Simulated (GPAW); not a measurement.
# NaYS2 (R-3m): changed settings of a GW run in GPAW

A base run on NaYS2 (R-3m), then changed inputs.

Calculated with GPAW 26.7.0; LDA and many-body steps on it, plane waves.

This is a report of a sequence of runs, with most program output left out.

### Step 1. The structure

It takes space group R-3m (No. 166, trigonal). The conventional cell has a = 3.960 Å, b = 3.960 Å, c = 19.867 Å, α = 90.00°, β = 90.00°, γ = 120.00°. Nearest to Na lie 6 S at 2.91 Å. Nearest to Y lie 6 S at 2.74 Å. Nearest to S lie 3 Y at 2.74 Å and 3 Na at 2.91 Å. Farther neighbours and most contacts between anions are not listed.

Structure file:

```cif
data_structure
_symmetry_space_group_name_H-M 'P 1'
_symmetry_Int_Tables_number 1
_cell_length_a 7.0060
_cell_length_b 7.0060
_cell_length_c 7.0060
_cell_angle_alpha 32.836
_cell_angle_beta 32.836
_cell_angle_gamma 32.836
_cell_volume 89.95
loop_
_atom_site_label
_atom_site_type_symbol
_atom_site_fract_x
_atom_site_fract_y
_atom_site_fract_z
_atom_site_occupancy
Na1 Na 0.00000 0.00000 0.00000 1
Y2 Y 0.50000 0.50000 0.50000 1
S3 S 0.24260 0.24260 0.24260 1
S4 S 0.75740 0.75740 0.75740 1
```

The cell and positions come from the Crystallography Open Database and are kept as given unless a step says otherwise.

### Step 2. Base

This step: GPAW 26.7.0; G0W0 on LDA, plane waves, PAW.

Now the one-shot GW correction: screening in the RPA, then the self-energy of the levels asked for.

File run.py:

```python
import json
import numpy as np
from gpaw.mpi import world
from gpaw.response.g0w0 import G0W0

gw = G0W0('full.gpw',
    filename='gw',
    kpts=[0, 10],
    bands=(13, 17),
    ecut=30,
    nbands=33,
    integrate_gamma='WS',
    ppa=True)
gw.calculate()
res = {mode: {k: v for k, v in r.items() if k != 'sigma_eskwn'}
       for mode, r in gw.all_results.items()}

if world.rank == 0:
    with open('result.json', 'w') as f:
        json.dump(res, f, default=lambda x: x.tolist())
```

The run is started by

```bash
mpirun -n 4 gpaw python run.py
```

Run time: 35 s. Hardware: 4 MPI ranks of Arm Neoverse V2, shared host; peak memory 2 GiB.

Numbers from this step:

| Property | Result |
| --- | --- |
| G0W0 gap on the points computed | 3.620 eV |
| least direct G0W0 gap on the computed points | 4.636 eV |
| Z at the valence top | 0.7982 |
| Z at the conduction bottom | 0.8255 |
| starting gap on the mesh | 2.109 eV |
| k of the valence top | 0, 0, 0 |
| k of the conduction bottom | 0.5, 0.5, 0 |

The gap on the mesh goes from 2.11 eV to 3.62 eV, a correction of +1.51 eV.

### Step 3. Treatment of q = 0

Changes to run.py since step 2:

```diff
@@ -9,5 +9,5 @@
     bands=(13, 17),
-    ecut=30,
-    nbands=33,
-    integrate_gamma='WS',
+    ecut=40,
+    nbands=51,
+    integrate_gamma='1BZ',
     ppa=True)
```

The run is started by

```bash
mpirun -n 4 gpaw python run.py
```

It took 4.3 min on 4 MPI ranks; peak memory 2 GiB.

This step gave:

```yaml
g0w0_gap_on_the_points_computed: 3.566 eV
least_direct_g0w0_gap_on_the_computed_points: 4.551 eV
z_at_the_valence_top: 0.7927
z_at_the_conduction_bottom: 0.8199
starting_gap_on_the_mesh: 2.109 eV
k_of_the_valence_top: 0, 0, 0
k_of_the_conduction_bottom: 0.5, 0.5, 0
```

Against G0W0 in GPAW (4×4×4 mesh, 33 bands, screening to 30 eV, Godby-Needs plasmon pole), the gap moves by −0.054 eV.

### Step 4. Unknown kernel

This step: G0W0 with a vertex from the B3LYP kernel on LDA, plane waves, PAW.

Changes to run.py since step 3:

```diff
@@ -11,4 +11,5 @@
     nbands=51,
-    integrate_gamma='1BZ',
-    ppa=True)
+    integrate_gamma='WS',
+    ppa=True,
+    xc='B3LYP')
 gw.calculate()
```

The run is started by

```bash
mpirun -n 4 gpaw python run.py
```

The job ended after 12 s (4 MPI ranks; peak memory 0.63 GiB).

The run stopped with an error after 12 s.

The program's words: AttributeError: 'XCFlags' object has no attribute 'xc'

The fault put into this input: unknown kernel.

### Step 5. Side by side

Times are wall times on 4 MPI ranks of Arm Neoverse V2, shared host, good to a factor of about two.

| run | mesh | bands | screening cutoff (eV) | DFT gap (eV) | gap on the mesh (eV) | direct (eV) | time |
| --- | --- | --- | --- | --- | --- | --- | --- |
| base | 4×4×4 | 33 | 30 | 2.109 | 3.620 | 4.636 | 35 s |
| treatment of q = 0 | 4×4×4 | 51 | 40 | 2.109 | 3.566 | 4.551 | 4.3 min |

### Step 6. Results

```
base               : 3.620 eV
treatment of q = 0 : 3.566 eV
known limits       : not at the basis limit; no spin-orbit coupling
```

In words: Treatment of q = 0: −0.054 eV against base (keys changed: ecut_chi, nbands and integrate_gamma; the shift is their joint effect). Bands and cutoff are finite, so the gap is not at the basis limit. The miss can reach some tenths of an eV and take either sign; the mesh is an error of its own. These stock PAW sets were not made for GW. In the G0W0 runs levels were corrected at 2 k points alone, so a gap called «on the mesh» is the least over those, and an edge elsewhere would be missed. The many-body steps are scalar-relativistic: spin-orbit coupling is not in them.

[Paths, hosts, dates, memory and timing lines, banners, echoed tables and standing remarks are left out of the program output.]

[Logs are printed without paths, hosts, clocks, repeated set-up lines and the standing remarks that a program may print on its own settings, such as how far it seeks lower states.]

[Runs of the session that timed out or met a known fault of the program may be left out.]

[Hosts, paths, dates, database ids (printed as entryN), source tags and the programs' standing remarks are cut or masked in the printed files.]
